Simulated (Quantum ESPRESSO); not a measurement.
# NiS: magnetism against volume

Aim: follow moments and order energies of NiS with volume.

Main program and level: Quantum ESPRESSO 7.5; PBE with U = 6 eV on Ni d (ortho-atomic projectors); plane waves with GBRV 1.5 PBE potentials, no spin-orbit coupling.

### Step 1. Starting point

It takes space group P6_3/mmc (No. 194, hexagonal). The conventional cell has a = 3.430 Å, b = 3.430 Å, c = 5.340 Å, α = 90.00°, β = 90.00°, γ = 120.00°. Ni has 6 S at 2.39 Å and 2 Ni at 2.67 Å nearest. S has 6 Ni at 2.39 Å nearest. Farther neighbours and most contacts between anions are not listed.

The cell comes from the Crystallography Open Database.

### Step 2. Volume 0.92, ferro ++

All lengths scale alike; the factor is that of the volume. Atoms keep their fractional places. Seeded atoms are those given a starting moment.

pw.in

```
&CONTROL
  calculation = 'scf'
  prefix = 'pwscf'
  outdir = './tmp'
  pseudo_dir = './pseudo'
  disk_io = 'nowf'
  tprnfor = .true.
  tstress = .true.
/
&SYSTEM
  ibrav = 0
  celldm(1) = 8
  nat = 4
  ntyp = 2
  ecutwfc = 40
  ecutrho = 280
  nbnd = 35
  occupations = 'smearing'
  smearing = 'fd'
  degauss = 0.00367493
  nspin = 2
  starting_magnetization(1) = 0.1111
  starting_magnetization(2) = 0
/
&ELECTRONS
  conv_thr = 8d-09
  electron_maxstep = 150
  mixing_beta = 0.3
/
ATOMIC_SPECIES
Ni     58.6934 ni_pbe_v1.4.uspp.F.UPF
S      32.0600 s_pbe_v1.4.uspp.F.UPF
CELL_PARAMETERS alat
   0.7880109926308    0.0000000000000    0.0000000000000
  -0.3940054963166    0.6824375380839    0.0000000000000
   0.0000000000000    0.0000000000000    1.2268159477114
ATOMIC_POSITIONS crystal
Ni      0.0000000000    0.0000000000    0.0000000000
Ni      0.0000000000    0.0000000000    0.5000000000
S       0.3333333333    0.6666666667    0.2500000000
S       0.6666666667    0.3333333333    0.7500000000
K_POINTS automatic
8 8 4 0 0 0
HUBBARD {ortho-atomic}
U Ni-3d 6.0000
```

On the command line:

```console
> OMP_NUM_THREADS=1 mpirun -n 2 pw.x -nk 2 -in pw.in > pw.out
```

The log of the run:

```text
Program PWSCF v.7.5 starts

     Message from routine setup:
     using ibrav=0 with symmetry is DISCOURAGED, use correct ibrav instead

     K-points division:     npool     =       2
     Subspace diagonalization in iterative solution of the eigenvalue problem:

     bravais-lattice index     =            0
     lattice parameter (alat)  =       8.0000  a.u.
     unit-cell volume          =     337.7883 (a.u.)^3
     number of atoms/cell      =            4
     number of atomic types    =            2
     number of electrons       =        48.00
     number of Kohn-Sham states=           35
     kinetic-energy cutoff     =      40.0000  Ry
     charge density cutoff     =     280.0000  Ry
     scf convergence threshold =      8.0E-09
     mixing beta               =       0.3000
     number of iterations used =            8  plain     mixing
     Exchange-correlation=  SLA  PW   PBX  PBC
                           (   1   4   3   4   0   0   0)
     Hubbard projectors: ortho-atomic
     Hubbard parameters of DFT+U (Dudarev formulation) in eV:
     U(Ni-3d) =  6.0000

     Internal variables: lda_plus_u =T, lda_plus_u_kind = 0

     Internal variables: orbital_resolved =F, hub_pot_fix =F, apply_U = F

     celldm(1)=   8.000000  celldm(2)=   0.000000  celldm(3)=   0.000000
     celldm(4)=   0.000000  celldm(5)=   0.000000  celldm(6)=   0.000000

     crystal axes: (cart. coord. in units of alat)
               a(1) = (   0.788011   0.000000   0.000000 )
               a(2) = (  -0.394005   0.682438   0.000000 )
               a(3) = (   0.000000   0.000000   1.226816 )

     reciprocal axes: (cart. coord. in units 2 pi/alat)
               b(1) = (  1.269018  0.732668 -0.000000 )
               b(2) = (  0.000000  1.465336  0.000000 )
               b(3) = (  0.000000 -0.000000  0.815118 )

     PseudoPot. # 1 for Ni read from file:
     ni_pbe_v1.4.uspp.F.UPF
     Pseudo is Ultrasoft + core correction, Zval = 18.0

     PseudoPot. # 2 for S  read from file:
     s_pbe_v1.4.uspp.F.UPF
     Pseudo is Ultrasoft + core correction, Zval =  6.0

     atomic species   valence    mass     pseudopotential
     Ni               18.00    58.69340     Ni( 1.00)
     S                 6.00    32.06000     S ( 1.00)

     Starting magnetic structure
     atomic species   magnetization
     Ni              0.111
     S               0.000

     24 Sym. Ops., with inversion, found (12 have fractional translation)

   Cartesian axes

     site n.     atom                  positions (alat units)
         1        Ni     tau(   1) = (   0.0000000   0.0000000   0.0000000  )
         2        Ni     tau(   2) = (   0.0000000   0.0000000   0.6134080  )
         3        S      tau(   3) = (  -0.0000000   0.4549584   0.3067040  )
         4        S      tau(   4) = (   0.3940055   0.2274792   0.9201120  )

     number of k points=    30  Fermi-Dirac smearing, width (Ry)=  0.0037
                       cart. coord. in units 2pi/alat
        k(    1) = (   0.0000000   0.0000000   0.0000000), wk =   0.0039062
        k(    2) = (   0.0000000   0.0000000   0.2037795), wk =   0.0078125
        k(    3) = (   0.0000000   0.0000000  -0.4075591), wk =   0.0039062
        k(    4) = (   0.0000000   0.1831669   0.0000000), wk =   0.0234375
        k(    5) = (   0.0000000   0.1831669   0.2037795), wk =   0.0468750
        [... 25 further k-points ...]

     Dense  grid:    26657 G-vectors     FFT dimensions: (  36,  36,  54)

     Smooth grid:    11559 G-vectors     FFT dimensions: (  25,  25,  40)

     Check: negative core charge=   -0.000010
     Generating pointlists ...
     new r_m :   0.2263 (alat units)  1.8107 (a.u.) for type    1
     new r_m :   0.2263 (alat units)  1.8107 (a.u.) for type    2

     Initial potential from superposition of free atoms

     starting charge      43.9999, renormalised to      48.0000

     STARTING HUBBARD OCCUPATIONS:

     =================== HUBBARD OCCUPATIONS ===================
     ------------------------ ATOM    1 ------------------------
     Tr[ns(  1)] (up, down, total) =   5.00000  3.00000  8.00000
     Atomic magnetic moment for atom   1 =   2.00000
     [... lines left out ...]
     ------------------------ ATOM    2 ------------------------
     Tr[ns(  2)] (up, down, total) =   5.00000  3.00000  8.00000
     Atomic magnetic moment for atom   2 =   2.00000
     [... lines left out ...]
     Number of occupied Hubbard levels =   16.0000

     Atomic wfc used for Hubbard projectors are orthogonalized

     Starting wfcs are   34 randomized atomic wfcs +    1 random wfcs

     Self-consistent Calculation

     iteration #  1     ecut=    40.00 Ry     beta= 0.30
     Davidson diagonalization with overlap
     ethr =  1.00E-02,  avg # of iterations =  6.0

     =================== HUBBARD OCCUPATIONS ===================
     ------------------------ ATOM    1 ------------------------
     Tr[ns(  1)] (up, down, total) =   1.48052  0.66690  2.14742
     Atomic magnetic moment for atom   1 =   0.81361
     [... lines left out ...]
     ------------------------ ATOM    2 ------------------------
     Tr[ns(  2)] (up, down, total) =   1.48052  0.66690  2.14742
     Atomic magnetic moment for atom   2 =   0.81361
     [... lines left out ...]
     Number of occupied Hubbard levels =    4.2948

     total energy              =    -707.00784344 Ry
     estimated scf accuracy    <      87.54846989 Ry

     total magnetization       =     1.37 Bohr mag/cell
     absolute magnetization    =     1.91 Bohr mag/cell

     iteration #  2     ecut=    40.00 Ry     beta= 0.30
     Davidson diagonalization with overlap
     ethr =  1.00E-02,  avg # of iterations =  3.0

     total energy              =    -732.15690903 Ry
     estimated scf accuracy    <      31.26149462 Ry

     total magnetization       =     0.14 Bohr mag/cell
     absolute magnetization    =     0.17 Bohr mag/cell

     [... further iterations left out ...]

     iteration # 33     ecut=    40.00 Ry     beta= 0.30
     Davidson diagonalization with overlap
     ethr =  2.53E-09,  avg # of iterations =  2.3

     total energy              =    -734.41014305 Ry
     estimated scf accuracy    <       0.00000022 Ry

     total magnetization       =     3.60 Bohr mag/cell
     absolute magnetization    =     3.62 Bohr mag/cell

     iteration # 34     ecut=    40.00 Ry     beta= 0.30
     Davidson diagonalization with overlap
     ethr =  4.54E-10,  avg # of iterations =  2.1

     Magnetic moment per site  (integrated on atomic sphere of radius R)
     atom   1 (R=0.226)  charge= 16.2910  magn=  1.4221
     atom   2 (R=0.226)  charge= 16.2910  magn=  1.4221
     atom   3 (R=0.226)  charge=  4.0178  magn=  0.2558
     atom   4 (R=0.226)  charge=  4.0178  magn=  0.2558

     End of self-consistent calculation

     =================== HUBBARD OCCUPATIONS ===================
     ------------------------ ATOM    1 ------------------------
     Tr[ns(  1)] (up, down, total) =   4.91780  3.53854  8.45634
     Atomic magnetic moment for atom   1 =   1.37925
     [... lines left out ...]
     ------------------------ ATOM    2 ------------------------
     Tr[ns(  2)] (up, down, total) =   4.91780  3.53854  8.45634
     Atomic magnetic moment for atom   2 =   1.37925
     [... lines left out ...]
     Number of occupied Hubbard levels =   16.9127

     [... lines left out ...]
     the Fermi energy is    14.3688 ev

!    total energy              =    -734.41014325 Ry
     estimated scf accuracy    <          7.1E-09 Ry
     smearing contrib. (-TS)   =      -0.00092009 Ry
     internal energy E=F+TS    =    -734.40922317 Ry

     The total energy is F=E-TS. E is the sum of the following terms:
     one-electron contribution =    -499.30412487 Ry
     hartree contribution      =     276.79684260 Ry
     xc contribution           =     -88.59455680 Ry
     ewald contribution        =    -423.56614956 Ry
     Hubbard energy            =       0.25876546 Ry

     total magnetization       =     3.60 Bohr mag/cell
     absolute magnetization    =     3.61 Bohr mag/cell

     convergence has been achieved in  34 iterations

     Forces acting on atoms (cartesian axes, Ry/au):

     atom    1 type  1   force =     0.00000000    0.00000000   -0.00000000
     atom    2 type  1   force =     0.00000000    0.00000000    0.00000000
     atom    3 type  2   force =    -0.00000000    0.00000000    0.00000000
     atom    4 type  2   force =     0.00000000   -0.00000000   -0.00000000

     Total force =     0.000000     Total SCF correction =     0.000000

     Computing stress (Cartesian axis) and pressure

          total   stress  (Ry/bohr**3)                   (kbar)     P=      291.17
   0.00182837   0.00000000   0.00000000          268.96        0.00        0.00
   0.00000000   0.00182837   0.00000000            0.00      268.96        0.00
   0.00000000   0.00000000   0.00228127            0.00        0.00      335.59

=------------------------------------------------------------------------------=
   JOB DONE.
=------------------------------------------------------------------------------=
```

It took 67 s on 2 MPI ranks of Intel Xeon Platinum 8375C at 2.90GHz (Ice Lake), shared host; peak memory 0.29 GiB; 2.2 min of CPU time.

Spin moment in the atom's sphere by atom:

| atom | spin moment in the atom's sphere (μB) |
| --- | --- |
| Ni1 | 1.42 |
| Ni2 | 1.42 |
| S3 | 0.26 |
| S4 | 0.26 |

This step gave:

```yaml
smearing_term_ts: 0.01252 eV
pressure: 29.12 GPa
magnetization: 3.598 μB
absolute_magnetization: 3.615 μB
final_state: ferromagnetic
```

### Step 3. Volume 0.92, antiferro +-

pw.in, as its differences from that of step 2:

```diff
@@ -13,6 +13,6 @@
   nat = 4
-  ntyp = 2
+  ntyp = 3
   ecutwfc = 40
   ecutrho = 280
-  nbnd = 35
+  nbnd = 33
   occupations = 'smearing'
@@ -22,3 +22,4 @@
   starting_magnetization(1) = 0.1111
-  starting_magnetization(2) = 0
+  starting_magnetization(2) = -0.1111
+  starting_magnetization(3) = 0
 /
@@ -30,3 +31,4 @@
 ATOMIC_SPECIES
-Ni     58.6934 ni_pbe_v1.4.uspp.F.UPF
+Ni1    58.6934 ni_pbe_v1.4.uspp.F.UPF
+Ni2    58.6934 ni_pbe_v1.4.uspp.F.UPF
 S      32.0600 s_pbe_v1.4.uspp.F.UPF
@@ -37,4 +39,4 @@
 ATOMIC_POSITIONS crystal
-Ni      0.0000000000    0.0000000000    0.0000000000
-Ni      0.0000000000    0.0000000000    0.5000000000
+Ni1     0.0000000000    0.0000000000    0.0000000000
+Ni2     0.0000000000    0.0000000000    0.5000000000
 S       0.3333333333    0.6666666667    0.2500000000
@@ -44,2 +46,3 @@
 HUBBARD {ortho-atomic}
-U Ni-3d 6.0000
+U Ni1-3d 6.0000
+U Ni2-3d 6.0000
```

The log of the run:

```text
     [... lines left out ...]
Program PWSCF v.7.5 starts
     [... lines left out ...]
     number of atoms/cell      =            4
     [... lines left out ...]
     number of electrons       =        48.00
     number of Kohn-Sham states=           33
     kinetic-energy cutoff     =      40.0000  Ry
     charge density cutoff     =     280.0000  Ry
     scf convergence threshold =      8.0E-09
     [... lines left out ...]
     12 Sym. Ops., with inversion, found
     [... lines left out ...]
     number of k points=    35  Fermi-Dirac smearing, width (Ry)=  0.0037
     [... lines left out ...]
     iteration # 21     ecut=    40.00 Ry     beta= 0.30
     [... lines left out ...]
     Magnetic moment per site  (integrated on atomic sphere of radius R)
     atom   1 (R=0.226)  charge= 16.3178  magn=  1.2839
     atom   2 (R=0.226)  charge= 16.3178  magn= -1.2839
     atom   3 (R=0.226)  charge=  4.0024  magn= -0.0000
     atom   4 (R=0.226)  charge=  4.0024  magn= -0.0000
     [... lines left out ...]
     Tr[ns(  1)] (up, down, total) =   4.89926  3.61439  8.51365
     [... lines left out ...]
     Tr[ns(  2)] (up, down, total) =   3.61439  4.89926  8.51365
     [... lines left out ...]
     the Fermi energy is    14.6123 ev
!    total energy              =    -734.45811191 Ry
     estimated scf accuracy    <          3.6E-09 Ry
     smearing contrib. (-TS)   =      -0.00000020 Ry
     [... lines left out ...]
     total magnetization       =     0.00 Bohr mag/cell
     absolute magnetization    =     2.96 Bohr mag/cell
     convergence has been achieved in  21 iterations
     [... lines left out ...]
     Total force =     0.000000     Total SCF correction =     0.000001
     [... lines left out ...]
          total   stress  (Ry/bohr**3)                   (kbar)     P=      249.71
     [... lines left out ...]
```

The job ended after 54 s (2 MPI ranks; peak memory 0.3 GiB).

Spin moment in the atom's sphere by atom:

| atom | spin moment in the atom's sphere (μB) |
| --- | --- |
| Ni1 | 1.28 |
| Ni2 | -1.28 |
| S3 | 0.00 |
| S4 | 0.00 |

This step gave:

* smearing term TS: 2.76e-6 eV
* pressure: 24.97 GPa
* magnetization: 0 μB
* absolute magnetization: 2.964 μB
* final state: antiferromagnetic

(Continued in part 2 of 2.)

[Logs and program files are shortened in this print: banners, set-up blocks, solver, clock and traceback lines can be left out without a mark of their own.]

[Logs are printed without paths, hosts, clocks, repeated set-up lines and the standing remarks that a program may print on its own settings, such as how far it seeks lower states.]

[Hosts, paths, dates, database ids (printed as entryN), source tags and the programs' standing remarks are cut or masked in the printed files.]

[Where a cell is said to come from a database of computed structures, the database is the Materials Project.]
